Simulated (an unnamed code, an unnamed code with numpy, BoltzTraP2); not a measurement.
**Strain and the band edges of ZnCdS2**

Aim: how do the band edges of ZnCdS2 move and split under small strains? The cell was relaxed beforehand at this level; its volume lies 2.5 % under that of the starting entry.

Main program and level: unnamed code; DFT PBEsol, scalar-relativistic, plane waves, PAW.

Report form: the programs' logs are mostly left out.

## 1. Starting point

The structure is tetragonal, space group P-4m2 (No. 115). Conventional cell: a = 3.927 Å, b = 3.927 Å, c = 5.656 Å, α = 90.00°, β = 90.00°, γ = 90.00°. Nearest to Zn lie 4 S at 2.34 Å. Nearest to Cd lie 4 S at 2.51 Å. S has 2 Zn at 2.34 Å and 2 Cd at 2.51 Å nearest. Farther neighbours and most contacts between anions are not listed.

## 2. Tighter thresholds

The runs that follow take small differences, which need a base closer to rest than an ordinary relaxation gives.

Contents of input.yaml:

```yaml
crystal:
  lattice:
    - [3.9270089582, 0.0, 0.0]
    - [0.0, 3.9270089582, 0.0]
    - [0.0, 0.0, 5.6555104247]
  atoms:
    - { symbol: Zn, position: [0.0, 0.0, 0.5] }
    - { symbol: Cd, position: [0.5, 0.5, 0.0] }
    - { symbol: S, position: [0.5, 0.0, 0.2753523338] }
    - { symbol: S, position: [0.0, 0.5, 0.7246476662] }
kpoints:
  mp_grid: { grid: [8, 8, 6] }
hamiltonian:
  xc: pbesol
scf:
  occupations: { method: fixed }
output:
  forces: true
  stress: true
  eigenvalues: true
  write_density: true
  write_potential: true
  elf: true
  volumetric_format: npy
relax:
  adjacent_minimum: "off"
  f_tol: 0.001
  max_steps: 60
  cell: { stress_tol: 0.01 }
```

On the command line:

```
dft run input.yaml --threads 2 --pin off --max-ram 5120MiB --backend cpu --events-out ev --progress --plain --runs-dir out
```

Elapsed: 25 s, on 2 threads of Arm Neoverse V2, shared host; peak memory 0.42 GiB.

Little changed from the start: no atom moved by 0.005 Å and no cell edge by 0.1 %.

Numbers from this step:

```yaml
free_energy: -13237.6002 eV
pressure: -2.74e-4 GPa
energy_per_atom: -3309.4001 eV
volume_per_atom: 21.81 Å³
vbm_k: 0, 0, 0
cbm_k: 0, 0, 0
gap_on_the_ground_state_mesh: 1.377 eV
direct_gap_on_the_ground_state_mesh: 1.377 eV
```

## 3. Effective masses

Central differences along 13 directions give the curvature at each extremum. Two step lengths are used, which the caption names.

Contents of input.yaml:

```yaml
crystal:
  lattice:
    - [3.9275049747, 0.0, 0.0]
    - [0.0, 3.9275049747, 0.0]
    - [0.0, 0.0, 5.6544103619]
  atoms:
    - { symbol: Zn, position: [0.0, 0.0, 0.5] }
    - { symbol: Cd, position: [0.5, 0.5, 0.0] }
    - { symbol: S, position: [0.5, 0.0, 0.2753819917] }
    - { symbol: S, position: [0.0, 0.5, 0.7246180083] }
kpoints:
  mp_grid: { grid: [8, 8, 6] }
hamiltonian:
  xc: pbesol
scf:
  occupations: { method: gaussian, width: 0.01 }
  n_extra_bands: 10
output:
  eigenvalues: true
  eigenstates:
    kpoints:
      - [0.0, 0.0, 0.0]
      - [0.005000655, 0.0, 0.0]
      - [0.0, 0.005000655, 0.0]
      - [0.0, 0.0, 0.007199419]
      - [0.003535997, 0.003535997, 0.0]
      - [0.003535997, -0.003535997, 0.0]
      - [0.003535997, 0.0, 0.005090758]
      - [0.003535997, 0.0, -0.005090758]
      [... 98 more points cut here ...]
checkpoint:
  read: start.run
  write: ck
  compress: false
  write_wavefunctions: false
  write_every: 100000
```

Wall time 19 s (2 threads); peak memory 0.42 GiB.

Numbers from this step:

```yaml
free_energy: -13237.6003 eV
gap: 1.377 eV
least_direct_gap_at_the_extrema: 1.377 eV
```

Principal masses from central differences at 0.008 and 0.03 1/Å; none where several bands meet, where no mass tensor could be fitted or where the gap at the point is too small for a parabola. Band extrema:

| band | point | k1 | k2 | k3 | valleys in the zone | degeneracy | E - E_VBM (eV) | direct gap there (eV) | m1 (m_e) | m2 (m_e) | m3 (m_e) | DOS mass of one valley (m_e) | conductivity mass (m_e) | non-parabolicity (1/eV) |
| --- | --- | --- | --- | --- | --- | --- | --- | --- | --- | --- | --- | --- | --- | --- |
| conduction | Γ | 0 | 0 | 0 | 1 | 1 | 1.377 | 1.377 | 0.136 | 0.136 | 0.149 | 0.14 | 0.14 | - |
| valence | Γ | 0 | 0 | 0 | 1 | 2 | 0 | 1.377 | - | - | - | - | - | - |

The refined gap is 1.377 eV, within a few meV of the value on the ground-state mesh.

## 4. Strained cell: uniform, +0.5 %

Uniform scaling of the cell gives the volume potentials and the stiffness against it.

The cell differs from the one that the last finished run ended in (a 3.928 → 3.947 Å, b 3.928 → 3.947 Å, c 5.654 → 5.683 Å).

Contents of input.yaml:

```yaml
crystal:
  lattice:
    - [3.9471424995, 0.0, 0.0]
    - [0.0, 3.9471424995, 0.0]
    - [0.0, 0.0, 5.6826824137]
  atoms:
    - { symbol: Zn, position: [0.0, 0.0, 0.5] }
    - { symbol: Cd, position: [0.5, 0.5, 0.0] }
    - { symbol: S, position: [0.5, 0.0, 0.2753819917] }
    - { symbol: S, position: [0.0, 0.5, 0.7246180083] }
kpoints:
  mp_grid: { grid: [6, 6, 4] }
hamiltonian:
  xc: pbesol
scf:
  occupations: { method: gaussian, width: 0.01 }
  n_extra_bands: 8
output:
  forces: true
  stress: true
  eigenvalues: true
  eigenstates: { kpoints: [[0.0, 0.0, 0.0], [0.0, 0.0, 0.0]] }
  write_potential: true
  volumetric_format: npy
relax:
  adjacent_minimum: "off"
  f_tol: 0.002
  max_steps: 30
```

Elapsed: 8.9 s, on 2 threads; peak memory 0.37 GiB.

Hardly anything moved in the relaxation; the energy changed by under 0.2 meV an atom.

From the run's Fermi level; bands 1 to 22 are filled. Levels at the listed points:

```
k1  k2  k3  band 20 (eV)  band 21 (eV)  band 22 (eV)  band 23 (eV)  band 24 (eV)  band 25 (eV)
 0   0   0        -0.839       -0.6664       -0.6664        0.6664         2.754         3.417
 0   0   0        -0.839       -0.6664       -0.6664        0.6664         2.754         3.417
```

The pressure is -1.00 GPa.

## 5. Strained cell: uniform, -0.5 %

The same strain reversed: the difference of the two runs gives the linear term.

The cell differs from the one that the last finished run ended in (a 3.947 → 3.908 Å, b 3.947 → 3.908 Å, c 5.683 → 5.626 Å).

Edit input.yaml of step 4 so:

```diff
@@ -2,5 +2,5 @@
   lattice:
-    - [3.9471424995, 0.0, 0.0]
-    - [0.0, 3.9471424995, 0.0]
-    - [0.0, 0.0, 5.6826824137]
+    - [3.9078674498, 0.0, 0.0]
+    - [0.0, 3.9078674498, 0.0]
+    - [0.0, 0.0, 5.6261383101]
   atoms:
```

Run time: 12 s. Hardware: 2 threads; peak memory 0.37 GiB; 23 s of CPU time.

Hardly anything moved in the relaxation; the energy changed by under 0.2 meV an atom.

From the run's Fermi level; bands 1 to 22 are filled. Levels at the listed points:

```
k1  k2  k3  band 20 (eV)  band 21 (eV)  band 22 (eV)  band 23 (eV)  band 24 (eV)  band 25 (eV)
 0   0   0       -0.8929       -0.7096       -0.7096        0.7095         2.661         3.381
 0   0   0       -0.8929       -0.7096       -0.7096        0.7095         2.661         3.381
```

The pressure is 1.08 GPa.

## 6. Strained cell: along x, +0.5 %

A stretch along x gives the potentials and stresses for that axis.

The cell differs from the one that the last finished run ended in (a 3.908 → 3.947 Å, b 3.908 → 3.928 Å, c 5.626 → 5.654 Å).

Edit input.yaml of step 5 so:

```diff
@@ -2,5 +2,5 @@
   lattice:
-    - [3.9078674498, 0.0, 0.0]
-    - [0.0, 3.9078674498, 0.0]
-    - [0.0, 0.0, 5.6261383101]
+    - [3.9471424995, 0.0, 0.0]
+    - [0.0, 3.9275049747, 0.0]
+    - [0.0, 0.0, 5.6544103619]
   atoms:
```

It took 29 s on 2 threads; peak memory 0.4 GiB.

No atom moved by 0.005 Å in the relaxation.

From the run's Fermi level; bands 1 to 22 are filled. Levels at the listed points:

| k1 | k2 | k3 | band 20 (eV) | band 21 (eV) | band 22 (eV) | band 23 (eV) | band 24 (eV) | band 25 (eV) |
| --- | --- | --- | --- | --- | --- | --- | --- | --- |
| 0 | 0 | 0 | -0.8567 | -0.6993 | -0.6765 | 0.6765 | 2.71 | 3.389 |
| 0 | 0 | 0 | -0.8567 | -0.6993 | -0.6765 | 0.6765 | 2.71 | 3.389 |

## 7. Strained cell: along x, -0.5 %

The cell differs from the one that the last finished run ended in (a 3.947 → 3.908 Å).

Edit input.yaml of step 6 so:

```diff
@@ -2,3 +2,3 @@
   lattice:
-    - [3.9471424995, 0.0, 0.0]
+    - [3.9078674498, 0.0, 0.0]
     - [0.0, 3.9275049747, 0.0]
```

It took 26 s on 2 threads; peak memory 0.4 GiB; 51 s of CPU time.

Hardly anything moved in the relaxation; the energy changed by under 0.2 meV an atom.

From the run's Fermi level; bands 1 to 22 are filled. Levels at the listed points:

```
k1  k2  k3  band 20 (eV)  band 21 (eV)  band 22 (eV)  band 23 (eV)  band 24 (eV)  band 25 (eV)
 0   0   0       -0.8865       -0.7111       -0.6876        0.6876          2.69         3.405
 0   0   0       -0.8865       -0.7111       -0.6876        0.6876          2.69         3.405
```

## 8. Strained cell: along z, +0.5 %

A stretch along z gives the potentials and stresses for that axis.

The cell differs from the one that the last finished run ended in (a 3.908 → 3.928 Å, c 5.654 → 5.683 Å).

Edit input.yaml of step 7 so:

```diff
@@ -2,5 +2,5 @@
   lattice:
-    - [3.9078674498, 0.0, 0.0]
+    - [3.9275049747, 0.0, 0.0]
     - [0.0, 3.9275049747, 0.0]
-    - [0.0, 0.0, 5.6544103619]
+    - [0.0, 0.0, 5.6826824137]
   atoms:
```

The job ended after 8.9 s (2 threads; peak memory 0.37 GiB; 17 s of CPU time).

From the run's Fermi level; bands 1 to 22 are filled. Levels at the listed points:

| k1 | k2 | k3 | band 20 (eV) | band 21 (eV) | band 22 (eV) | band 23 (eV) | band 24 (eV) | band 25 (eV) |
| --- | --- | --- | --- | --- | --- | --- | --- | --- |
| 0 | 0 | 0 | -0.8685 | -0.6777 | -0.6777 | 0.6776 | 2.734 | 3.433 |
| 0 | 0 | 0 | -0.8685 | -0.6777 | -0.6777 | 0.6776 | 2.734 | 3.433 |

## 9. Strained cell: along z, -0.5 %

The opposite sign, so that central differences cancel the even orders.

The cell differs from the one that the last finished run ended in (c 5.683 → 5.626 Å).

Edit input.yaml of step 8 so:

```diff
@@ -4,3 +4,3 @@
     - [0.0, 3.9275049747, 0.0]
-    - [0.0, 0.0, 5.6826824137]
+    - [0.0, 0.0, 5.6261383101]
   atoms:
```

Run time: 8.9 s. Hardware: 2 threads; peak memory 0.37 GiB.

From the run's Fermi level; bands 1 to 22 are filled. Levels at the listed points:

| k1 | k2 | k3 | band 20 (eV) | band 21 (eV) | band 22 (eV) | band 23 (eV) | band 24 (eV) | band 25 (eV) |
| --- | --- | --- | --- | --- | --- | --- | --- | --- |
| 0 | 0 | 0 | -0.8631 | -0.6982 | -0.6982 | 0.6982 | 2.682 | 3.366 |
| 0 | 0 | 0 | -0.8631 | -0.6982 | -0.6982 | 0.6982 | 2.682 | 3.366 |

## 10. Deformation potentials

Levels of different cells share no zero. Differences between bands need none; single edges are taken against the potential at the nuclei and a deep semicore band.

This step: DFT PBEsol, scalar-relativistic, plane waves, PAW (unnamed code with numpy post-processing).

Numbers from this step:

* modulus for uniform scaling (Voigt): 69.5 GPa
* conduction volume potential: -5.166 eV, from the deepest semicore band
* valence volume potential: -2.292 eV, from the deepest semicore band
* longitudinal constants: 108.2, 108.2, 92.4 GPa, along x, y and z of the run's Cartesian frame, ions relaxed
* effective acoustic potentials: 5.11, 2.76 eV, electrons and holes, as the scattering model takes them: the volume part, with a shear part where a uniaxial potential or b and d were obtained; below cubic symmetry the r.m.s. over the strain directions that were run, each counted once
* bulk modulus: 69.4 GPa
* volume deformation potential of the gap: -2.875 eV, dE_gap/dlnV
* pressure coefficient of the gap: 40.2 meV/GPa

Central differences at +-0.005; hydro per unit volume strain; mean over a degenerate set; potential at the nuclei: smooth potential under a Gaussian of 0.2 Å, mean over atoms; neither reference gives absolute potentials. Deformation, by row:

```
strain        band  point  kx (Å⁻¹)  ky (Å⁻¹)  kz (Å⁻¹)  dE/d(strain), from the electrostatic potential at the nuclei (eV)  the same from the deepest semicore band (eV)  lowest branch less the mean (eV)  highest branch less the mean (eV)
 hydro  conduction      Γ         0         0         0                                                             -5.637                                        -5.166                                 -                                  -
 hydro     valence      Γ         0         0         0                                                             -2.762                                        -2.292                                 0                                  0
    xx  conduction      Γ         0         0         0                                                             -5.552                                        -5.281                                 -                                  -
    xx     valence      Γ         0         0         0                                                             -3.296                                        -3.025                            -2.316                              2.316
    zz  conduction      Γ         0         0         0                                                             -5.798                                        -4.932                                 -                                  -
    zz     valence      Γ         0         0         0                                                             -1.691                                        -0.825                                 0                                  0
```

One per cent more volume, by uniform scaling, moves the gap of 1.38 eV by -29 meV.

## 11. Outcome

```
modulus for uniform scaling (Voigt)     : 69.5 GPa
conduction volume potential             : -5.166 eV, from the deepest semicore band
valence volume potential                : -2.292 eV, from the deepest semicore band
longitudinal constants                  : 108.2, 108.2, 92.4 GPa, along x, y and z of the run's Cartesian frame, ions relaxed
effective acoustic potentials           : 5.11, 2.76 eV, electrons and holes, as the scattering model takes them: the volume part, with a shear part where a uniaxial potential or b and d were obtained; below cubic symmetry the r.m.s. over the strain directions that were run, each counted once
bulk modulus                            : 69.4 GPa
volume deformation potential of the gap : -2.875 eV, dE_gap/dlnV
pressure coefficient of the gap         : 40.2 meV/GPa
```

What this shows: The gap changes by -2.88 eV per unit of uniform volume strain, and by 40 meV per GPa of hydrostatic pressure. Uniform shrinking of the cell opens the gap. Differences between bands need no reference. Shifts of a single edge depend on the reference, and neither one used here is absolute. Spin–orbit coupling is left out, which can shift and split bands of the heavier elements.

[Launcher and loader lines and one remark on files are left out of these logs.]

[Logs are printed without paths, hosts, clocks, repeated set-up lines and the standing remarks that a program may print on its own settings, such as how far it seeks lower states.]

[Hosts, paths, dates, database ids (printed as entryN), source tags and the programs' standing remarks are cut or masked in the printed files.]
